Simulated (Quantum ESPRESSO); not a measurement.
# CaF2 (Fm-3m): a volume series of phonon spectra, part 5 of 8

Which modes of CaF2 drive its thermal expansion?

Experimental results on record:
- heat capacity C_P per formula unit 68.7 J/mol/K near room temperature (given in “High-Throughput Prediction of Finite-Temperature Properties using the Quasi-Harmonic Approximation”, 2016, arXiv:1603.06924)

Quantum ESPRESSO 7.5; DFT LDA, scalar-relativistic, plane waves, GBRV ultrasoft pseudopotentials.

So far. Step 4 (Self-consistent run): On a basis chosen for the relaxed cell the pressure is -0.009 GPa, small enough for phonons. Step 5 (Born charges and dielectric tensor): The Born charges sum to zero within 0.0088 e; the rest is removed before use. Acoustic frequencies in this log differ from zero by the error of the sum rule, which ph.x does not impose.

**6. Forces on a displaced cell**

One atom (for the harmonic constants) or a pair of atoms (for the cubic ones) is moved by a few hundredths of an ångström; the forces on all atoms give a column of force constants. The threshold is tight because the forces are small.

System of this step: CaF2. Symmetry: Imm2, No. 44, orthorhombic system. Conventional cell: a = 7.532 Å, b = 10.652 Å, c = 7.532 Å, α = 90.00°, β = 90.00°, γ = 90.00°. Nearest to Ca lie 8 F at 2.29 to 2.32 Å. Ca has 8 F at 2.31 Å nearest. Nearest to Ca lie 8 F at 2.31 Å. Nearest to F lie 4 Ca at 2.29 to 2.31 Å. Farther neighbours and most contacts between anions are not listed.

Input file disp-00001.in:

```
&control
   calculation = 'scf'
   prefix = 'x'
   outdir = './tmp'
   pseudo_dir = './pseudo'
   tprnfor = .true.
   disk_io = 'none'
/
&system
   ibrav = 0
   nat = 24
   ntyp = 2
   ecutwfc = 45.0
   ecutrho = 270.0
   occupations = 'fixed'
   nbnd = 98
/
&electrons
   conv_thr = 1.0d-11
   mixing_beta = 0.7
   electron_maxstep = 100
/
ATOMIC_SPECIES
 Ca     40.0780  Ca.upf
 F      18.9984  F.upf
CELL_PARAMETERS angstrom
     0.000000000    5.326067256    5.326067256
     5.326067256    0.000000000    5.326067256
     5.326067256    5.326067256    0.000000000
ATOMIC_POSITIONS crystal
 Ca     0.002655268   0.000000000   0.000000000
 Ca     0.500000000   0.000000000   0.000000000
 Ca     0.000000000   0.500000000   0.000000000
 Ca     0.500000000   0.500000000   0.000000000
 Ca     0.000000000   0.000000000   0.500000000
 Ca     0.500000000   0.000000000   0.500000000
 Ca     0.000000000   0.500000000   0.500000000
 Ca     0.500000000   0.500000000   0.500000000
 F      0.125000000   0.125000000   0.125000000
 F      0.625000000   0.125000000   0.125000000
 F      0.125000000   0.625000000   0.125000000
 F      0.625000000   0.625000000   0.125000000
 F      0.125000000   0.125000000   0.625000000
 F      0.625000000   0.125000000   0.625000000
 F      0.125000000   0.625000000   0.625000000
 F      0.625000000   0.625000000   0.625000000
 F      0.375000000   0.375000000   0.375000000
 F      0.875000000   0.375000000   0.375000000
 F      0.375000000   0.875000000   0.375000000
 F      0.875000000   0.875000000   0.375000000
 F      0.375000000   0.375000000   0.875000000
 F      0.875000000   0.375000000   0.875000000
 F      0.375000000   0.875000000   0.875000000
 F      0.875000000   0.875000000   0.875000000
K_POINTS automatic
 3 3 3 0 0 0
```

The run is started by

```sh
OMP_NUM_THREADS=1 mpirun -n 4 pw.x -nk 4 -in disp-00001.in > disp-00001.out
```

Log:

```text
[banner, memory and clock lines left out]
Program PWSCF v.7.5

     Message from routine setup:
     using ibrav=0 with symmetry is DISCOURAGED, use correct ibrav instead

     G-vector sticks info

     bravais-lattice index     =            0
     lattice parameter (alat)  =      14.2338  a.u.
     unit-cell volume          =    2039.1376 (a.u.)^3
     number of atoms/cell      =           24
     number of atomic types    =            2
     number of electrons       =       192.00
     number of Kohn-Sham states=           98
     kinetic-energy cutoff     =      45.0000  Ry
     charge density cutoff     =     270.0000  Ry
     scf convergence threshold =      1.0E-11
     mixing beta               =       0.7000
     number of iterations used =            8  plain     mixing
     Exchange-correlation=  SLA  PZ   NOGX NOGC
                           (   1   1   0   0   0   0   0)

     celldm(1)=  14.233789  celldm(2)=   0.000000  celldm(3)=   0.000000
     celldm(4)=   0.000000  celldm(5)=   0.000000  celldm(6)=   0.000000

     crystal axes: (cart. coord. in units of alat)
               a(1) = (   0.000000   0.707107   0.707107 )
               a(2) = (   0.707107   0.000000   0.707107 )
               a(3) = (   0.707107   0.707107   0.000000 )

     reciprocal axes: (cart. coord. in units 2 pi/alat)
               b(1) = ( -0.707107  0.707107  0.707107 )
               b(2) = (  0.707107 -0.707107  0.707107 )
               b(3) = (  0.707107  0.707107 -0.707107 )

     PseudoPot. # 1 for Ca read from file:
     ./pseudo/Ca.upf
     Pseudo is Ultrasoft + core correction, Zval = 10.0
     Using radial grid of  845 points,  6 beta functions with:
                l(1) =   0
                l(2) =   0
                l(3) =   1
                l(4) =   1
                l(5) =   2
                l(6) =   2
     Q(r) pseudized with  8 coefficients,  rinner =    1.500   1.500   1.500
                                                       1.500   1.500

     PseudoPot. # 2 for F  read from file:
     ./pseudo/F.upf
     Pseudo is Ultrasoft, Zval =  7.0
     Using radial grid of  799 points,  4 beta functions with:
                l(1) =   0
                l(2) =   0
                l(3) =   1
                l(4) =   1
     Q(r) pseudized with  8 coefficients,  rinner =    0.950   0.950   0.950

     atomic species   valence    mass     pseudopotential
     Ca               10.00    40.07800     Ca( 1.00)
     F                 7.00    18.99840     F ( 1.00)

      4 Sym. Ops. (no inversion) found

   Cartesian axes

     site n.     atom                  positions (alat units)
         1        Ca     tau(   1) = (   0.0000000   0.0018776   0.0018776  )
         2        Ca     tau(   2) = (   0.0000000   0.3535534   0.3535534  )
         3        Ca     tau(   3) = (   0.3535534   0.0000000   0.3535534  )
         4        Ca     tau(   4) = (   0.3535534   0.3535534   0.7071068  )
         5        Ca     tau(   5) = (   0.3535534   0.3535534   0.0000000  )
         6        Ca     tau(   6) = (   0.3535534   0.7071068   0.3535534  )
         7        Ca     tau(   7) = (   0.7071068   0.3535534   0.3535534  )
         8        Ca     tau(   8) = (   0.7071068   0.7071068   0.7071068  )
         9        F      tau(   9) = (   0.1767767   0.1767767   0.1767767  )
        10        F      tau(  10) = (   0.1767767   0.5303301   0.5303301  )
        11        F      tau(  11) = (   0.5303301   0.1767767   0.5303301  )
        12        F      tau(  12) = (   0.5303301   0.5303301   0.8838835  )
        13        F      tau(  13) = (   0.5303301   0.5303301   0.1767767  )
        14        F      tau(  14) = (   0.5303301   0.8838835   0.5303301  )
        15        F      tau(  15) = (   0.8838835   0.5303301   0.5303301  )
        16        F      tau(  16) = (   0.8838835   0.8838835   0.8838835  )
        17        F      tau(  17) = (   0.5303301   0.5303301   0.5303301  )
        18        F      tau(  18) = (   0.5303301   0.8838835   0.8838835  )
        19        F      tau(  19) = (   0.8838835   0.5303301   0.8838835  )
        20        F      tau(  20) = (   0.8838835   0.8838835   1.2374369  )
        21        F      tau(  21) = (   0.8838835   0.8838835   0.5303301  )
        22        F      tau(  22) = (   0.8838835   1.2374369   0.8838835  )
        23        F      tau(  23) = (   1.2374369   0.8838835   0.8838835  )
        24        F      tau(  24) = (   1.2374369   1.2374369   1.2374369  )

     number of k points=     8
                       cart. coord. in units 2pi/alat
        k(    1) = (   0.0000000   0.0000000   0.0000000), wk =   0.0740741
        k(    2) = (   0.2357023   0.2357023  -0.2357023), wk =   0.2962963
        k(    3) = (   0.4714045   0.0000000  -0.0000000), wk =   0.1481481
        k(    4) = (  -0.0000000  -0.4714045   0.4714045), wk =   0.1481481
        k(    5) = (   0.2357023   0.2357023   0.2357023), wk =   0.2962963
        k(    6) = (  -0.0000000   0.4714045   0.0000000), wk =   0.2962963
        k(    7) = (  -0.4714045  -0.0000000  -0.4714045), wk =   0.5925926
        k(    8) = (   0.0000000   0.4714045   0.4714045), wk =   0.1481481

     Dense  grid:   153133 G-vectors     FFT dimensions: (  75,  75,  75)

     Smooth grid:    83227 G-vectors     FFT dimensions: (  64,  64,  64)

     Check: negative core charge=   -0.000002

     Initial potential from superposition of free atoms

     starting charge     191.9622, renormalised to     192.0000
     Starting wfcs are  144 randomized atomic wfcs

     per-process dynamical memory:   163.1 Mb

     Self-consistent Calculation

     iteration #  1     ecut=    45.00 Ry     beta= 0.70
     Davidson diagonalization with overlap
     ethr =  1.00E-02,  avg # of iterations =  2.0

     total energy              =   -1379.68535559 Ry
     estimated scf accuracy    <       2.39769754 Ry

     iteration #  2     ecut=    45.00 Ry     beta= 0.70
     Davidson diagonalization with overlap
     ethr =  1.25E-03,  avg # of iterations =  3.0

     total energy              =   -1380.28166843 Ry
     estimated scf accuracy    <       2.45020779 Ry

     iteration #  3     ecut=    45.00 Ry     beta= 0.70
     Davidson diagonalization with overlap
     ethr =  1.25E-03,  avg # of iterations =  2.0

     total energy              =   -1380.74365355 Ry
     estimated scf accuracy    <       0.01203049 Ry

     iteration #  4     ecut=    45.00 Ry     beta= 0.70
     Davidson diagonalization with overlap
     ethr =  6.27E-06,  avg # of iterations =  6.2

     total energy              =   -1380.75341416 Ry
     estimated scf accuracy    <       0.01948971 Ry

     iteration #  5     ecut=    45.00 Ry     beta= 0.70
     Davidson diagonalization with overlap
     ethr =  6.27E-06,  avg # of iterations =  2.0

     total energy              =   -1380.75441544 Ry
     estimated scf accuracy    <       0.00223924 Ry

     iteration #  6     ecut=    45.00 Ry     beta= 0.70
     Davidson diagonalization with overlap
     ethr =  1.17E-06,  avg # of iterations =  2.4

     total energy              =   -1380.75481040 Ry
     estimated scf accuracy    <       0.00008454 Ry

     iteration #  7     ecut=    45.00 Ry     beta= 0.70
     Davidson diagonalization with overlap
     ethr =  4.40E-08,  avg # of iterations =  4.0

     total energy              =   -1380.75484047 Ry
     estimated scf accuracy    <       0.00000360 Ry

     iteration #  8     ecut=    45.00 Ry     beta= 0.70
     Davidson diagonalization with overlap
     ethr =  1.87E-09,  avg # of iterations =  3.9

     total energy              =   -1380.75484209 Ry
     estimated scf accuracy    <       0.00000072 Ry

     iteration #  9     ecut=    45.00 Ry     beta= 0.70
     Davidson diagonalization with overlap
     ethr =  3.76E-10,  avg # of iterations =  1.9

     total energy              =   -1380.75484201 Ry
     estimated scf accuracy    <       0.00000044 Ry

     iteration # 10     ecut=    45.00 Ry     beta= 0.70
     Davidson diagonalization with overlap
     ethr =  2.30E-10,  avg # of iterations =  2.0

     total energy              =   -1380.75484168 Ry
     estimated scf accuracy    <       0.00000013 Ry

     iteration # 11     ecut=    45.00 Ry     beta= 0.70
     Davidson diagonalization with overlap
     ethr =  7.03E-11,  avg # of iterations =  2.0

     total energy              =   -1380.75484170 Ry
     estimated scf accuracy    <          3.5E-09 Ry

     iteration # 12     ecut=    45.00 Ry     beta= 0.70
     Davidson diagonalization with overlap
     ethr =  1.81E-12,  avg # of iterations =  3.5

     total energy              =   -1380.75484170 Ry
     estimated scf accuracy    <          3.8E-11 Ry

     iteration # 13     ecut=    45.00 Ry     beta= 0.70
     Davidson diagonalization with overlap
     ethr =  1.00E-13,  avg # of iterations =  2.6

     total energy              =   -1380.75484170 Ry
     estimated scf accuracy    <          5.1E-11 Ry

     iteration # 14     ecut=    45.00 Ry     beta= 0.70
     Davidson diagonalization with overlap
     ethr =  1.00E-13,  avg # of iterations =  1.0

     total energy              =   -1380.75484170 Ry
     estimated scf accuracy    <          1.4E-11 Ry

     iteration # 15     ecut=    45.00 Ry     beta= 0.70
     Davidson diagonalization with overlap
     ethr =  1.00E-13,  avg # of iterations =  1.0

     End of self-consistent calculation

          k = 0.0000 0.0000 0.0000 ( 10417 PWs)   bands (ev):

   -31.4640 -31.4083 -31.4083 -31.4083 -31.4081 -31.3900 -31.3900 -31.3898
   -16.4849 -16.4840 -16.4831 -16.2379 -16.2370 -16.2352 -16.2352 -16.0347
   -15.6318 -15.6318 -15.6315 -15.6307 -15.4872 -15.4870 -15.4866 -15.0966
   -12.8033 -12.8032 -12.8032 -12.8031 -12.8031 -12.8031 -12.7087 -12.7086
   -12.7086 -12.7086 -12.7086 -12.7085 -12.7084 -12.7084 -12.6461 -12.6461
   -12.6461 -12.0152 -12.0152 -12.0150 -12.0150 -11.7861 -11.7860 -11.7860
     0.6352   0.6353   0.6355   1.2852   1.2852   1.2853   1.9139   1.9164
     1.9177   1.9179   1.9199   1.9210   1.9527   1.9537   1.9537   1.9544
     1.9557   1.9564   1.9570   1.9602   2.2838   2.2851   2.2857   2.2858
     2.3346   2.3347   2.3353   2.3362   2.8035   2.8037   2.8038   2.8038
     2.8039   2.8039   2.8040   2.8043   3.2826   3.2841   3.2841   3.2844
     3.2847   3.2847   3.4331   3.4333   3.4340   3.7051   3.7051   3.7058
    11.0603  11.7759

          k = 0.2357 0.2357-0.2357 ( 10399 PWs)   bands (ev):

   -31.4501 -31.4223 -31.4039 -31.4038 -31.4035 -31.3947 -31.3946 -31.3943
   -16.3688 -16.3670 -16.3659 -16.2330 -16.2126 -16.2117 -16.2085 -16.1214
   -15.7284 -15.7263 -15.7248 -15.6242 -15.6219 -15.6204 -15.4573 -15.1907
   -12.7799 -12.7798 -12.7798 -12.7326 -12.7325 -12.7325 -12.6932 -12.6932
[...]
11.7640  12.0112

          k = 0.4714 0.0000-0.0000 ( 10382 PWs)   bands (ev):

[...]
12.0264  12.0320

          k =-0.0000-0.4714 0.4714 ( 10395 PWs)   bands (ev):

[...]
12.2047  12.2614

          k = 0.2357 0.2357 0.2357 ( 10399 PWs)   bands (ev):

[...]
11.7639  12.0124

          k =-0.0000 0.4714 0.0000 ( 10382 PWs)   bands (ev):

[...]
12.0280  12.0319

          k =-0.4714-0.0000-0.4714 ( 10395 PWs)   bands (ev):

[...]
12.2068  12.2613

          k = 0.0000 0.4714 0.4714 ( 10395 PWs)   bands (ev):

[...]
-12.6505 -12.6504 -12.6186 -12.5198 -12.5195 -12.3840 -12.3555 -12.3314
   -12.3312 -12.2124 -12.2121 -12.1749 -12.1748 -12.1427 -12.1220 -12.1218
     1.1460   1.3665   1.3668   1.4021   1.4066   1.4125   1.4317   1.4326
     1.5463   1.5470   1.5998   1.6001   1.6151   1.6153   1.7417   1.7739
     1.9781   1.9788   2.0309   2.0573   2.0609   2.1808   2.3903   2.3987
     2.4135   2.4237   2.5310   2.6099   2.6107   2.7368   2.8979   2.9028
     2.9197   3.0138   3.0152   3.1315   3.2725   3.2741   3.3003   3.3036
     3.3341   3.3359   3.3792   3.3795   3.4258   3.4336   3.4734   3.5287
    12.2097  12.2600

     highest occupied, lowest unoccupied level (ev):     3.7058   11.0603

!    total energy              =   -1380.75484170 Ry
     estimated scf accuracy    <          4.4E-13 Ry

     The total energy is the sum of the following terms:
     one-electron contribution =    -508.70101434 Ry
     hartree contribution      =     355.38181858 Ry
     xc contribution           =    -242.51328078 Ry
     ewald contribution        =    -984.92236515 Ry

     convergence has been achieved in  15 iterations

     Forces acting on atoms (cartesian axes, Ry/au):

     atom    1 type  1   force =    -0.00000000   -0.00497822   -0.00497822
     atom    2 type  1   force =    -0.00000000    0.00164017    0.00164017
     atom    3 type  1   force =     0.00088785   -0.00057991    0.00075218
     atom    4 type  1   force =    -0.00088785    0.00075218   -0.00057991
     atom    5 type  1   force =     0.00088785    0.00075218   -0.00057991
     atom    6 type  1   force =    -0.00088785   -0.00057991    0.00075218
     atom    7 type  1   force =    -0.00000000   -0.00013557   -0.00013557
     atom    8 type  1   force =    -0.00000000    0.00005897    0.00005897
     atom    9 type  2   force =     0.00032467    0.00066314    0.00066314
     atom   10 type  2   force =    -0.00022648    0.00056360    0.00056360
     atom   11 type  2   force =     0.00000103    0.00033523    0.00034141
     atom   12 type  2   force =     0.00000221   -0.00018597   -0.00018267
     atom   13 type  2   force =     0.00000103    0.00034141    0.00033523
     atom   14 type  2   force =     0.00000221   -0.00018267   -0.00018597
     atom   15 type  2   force =    -0.00018340    0.00000130    0.00000130
     atom   16 type  2   force =     0.00018554   -0.00000098   -0.00000098
     atom   17 type  2   force =     0.00018340    0.00000130    0.00000130
     atom   18 type  2   force =    -0.00018554   -0.00000098   -0.00000098
     atom   19 type  2   force =    -0.00000221   -0.00018597   -0.00018267
     atom   20 type  2   force =    -0.00000103    0.00033523    0.00034141
     atom   21 type  2   force =    -0.00000221   -0.00018267   -0.00018597
     atom   22 type  2   force =    -0.00000103    0.00034141    0.00033523
     atom   23 type  2   force =    -0.00032467    0.00066314    0.00066314
     atom   24 type  2   force =     0.00022648    0.00056360    0.00056360

     Total force =     0.008150     Total SCF correction =     0.000000
     Message from routine punch:
     Nothing written, as per user request (disk_io='none')
```

Elapsed: 77 s, on 4 MPI ranks of Arm Neoverse V2, shared host; 5.1 min of CPU time.

This step gave:

```yaml
gap_on_the_k_mesh: 7.354 eV
```

Force by atom:

| atom | x (eV/Å) | y (eV/Å) | z (eV/Å) | size |
| --- | --- | --- | --- | --- |
| Ca1 | 0.000 | -0.128 | -0.128 | 0.181 |
| Ca2 | 0.000 | 0.042 | 0.042 | 0.060 |
| Ca3 | 0.023 | -0.015 | 0.019 | 0.033 |
| Ca4 | -0.023 | 0.019 | -0.015 | 0.033 |
| Ca5 | 0.023 | 0.019 | -0.015 | 0.033 |
| Ca6 | -0.023 | -0.015 | 0.019 | 0.033 |
| Ca7 | 0.000 | -0.003 | -0.003 | 0.005 |
| Ca8 | 0.000 | 0.002 | 0.002 | 0.002 |
| F9 | 0.008 | 0.017 | 0.017 | 0.026 |
| F10 | -0.006 | 0.014 | 0.014 | 0.021 |
| F11 | 0.000 | 0.009 | 0.009 | 0.012 |
| F12 | 0.000 | -0.005 | -0.005 | 0.007 |
| F13 | 0.000 | 0.009 | 0.009 | 0.012 |
| F14 | 0.000 | -0.005 | -0.005 | 0.007 |
| F15 | -0.005 | 0.000 | 0.000 | 0.005 |
| F16 | 0.005 | 0.000 | 0.000 | 0.005 |
| F17 | 0.005 | 0.000 | 0.000 | 0.005 |
| F18 | -0.005 | 0.000 | 0.000 | 0.005 |
| F19 | 0.000 | -0.005 | -0.005 | 0.007 |
| F20 | 0.000 | 0.009 | 0.009 | 0.012 |
| F21 | 0.000 | -0.005 | -0.005 | 0.007 |
| F22 | 0.000 | 0.009 | 0.009 | 0.012 |
| F23 | -0.008 | 0.017 | 0.017 | 0.026 |
| F24 | 0.006 | 0.014 | 0.014 | 0.021 |

At this level the gap is 7.35 eV on the k-mesh of the self-consistent run, which can miss the band edges.

**7. Forces on a displaced cell**

One atom (for the harmonic constants) or a pair of atoms (for the cubic ones) is moved by a few hundredths of an ångström; the forces on all atoms give a column of force constants. The threshold is tight because the forces are small.

disp-00002.in, as its differences from disp-00001.in of step 6:

```diff
@@ -30,3 +30,3 @@
 ATOMIC_POSITIONS crystal
- Ca     0.002655268   0.000000000   0.000000000
+ Ca     0.000000000   0.000000000   0.000000000
  Ca     0.500000000   0.000000000   0.000000000
@@ -38,3 +38,3 @@
  Ca     0.500000000   0.500000000   0.500000000
- F      0.125000000   0.125000000   0.125000000
+ F      0.127655268   0.125000000   0.125000000
  F      0.625000000   0.125000000   0.125000000
```

The run is started by

```sh
OMP_NUM_THREADS=1 mpirun -n 4 pw.x -nk 4 -in disp-00002.in > disp-00002.out
```

Log:

```text
[banner, memory and clock lines left out]
Program PWSCF v.7.5

     Message from routine setup:
     using ibrav=0 with symmetry is DISCOURAGED, use correct ibrav instead

     G-vector sticks info

     bravais-lattice index     =            0
     lattice parameter (alat)  =      14.2338  a.u.
     unit-cell volume          =    2039.1376 (a.u.)^3
     number of atoms/cell      =           24
     number of atomic types    =            2
     number of electrons       =       192.00
[...]
atom    1 type  1   force =     0.00022398    0.00056676    0.00056676
     atom    2 type  1   force =    -0.00032694    0.00065956    0.00065956
     atom    3 type  1   force =     0.00000064    0.00033722    0.00033933
[...]
atom   23 type  2   force =     0.00000605   -0.00019293   -0.00019293
     atom   24 type  2   force =    -0.00000705    0.00032574    0.00032574

     Total force =     0.005291     Total SCF correction =     0.000000
     Message from routine punch:
     Nothing written, as per user request (disk_io='none')
[key lines of the parts left out:]
!    total energy              =   -1380.75488758 Ry
convergence has been achieved in  15 iterations
```

It took 1.9 min on 4 MPI ranks.

[end of part 5 of 8]

[Logs are printed without paths, hosts, clocks, repeated set-up lines and the standing remarks that a program may print on its own settings, such as how far it seeks lower states.]

[Hosts, paths, dates, database ids (printed as entryN), source tags and the programs' standing remarks are cut or masked in the printed files.]

[A step with changed settings may run another functional than the one named; its input shows which.]

[Of the runs on displaced cells, only some may be shown.]
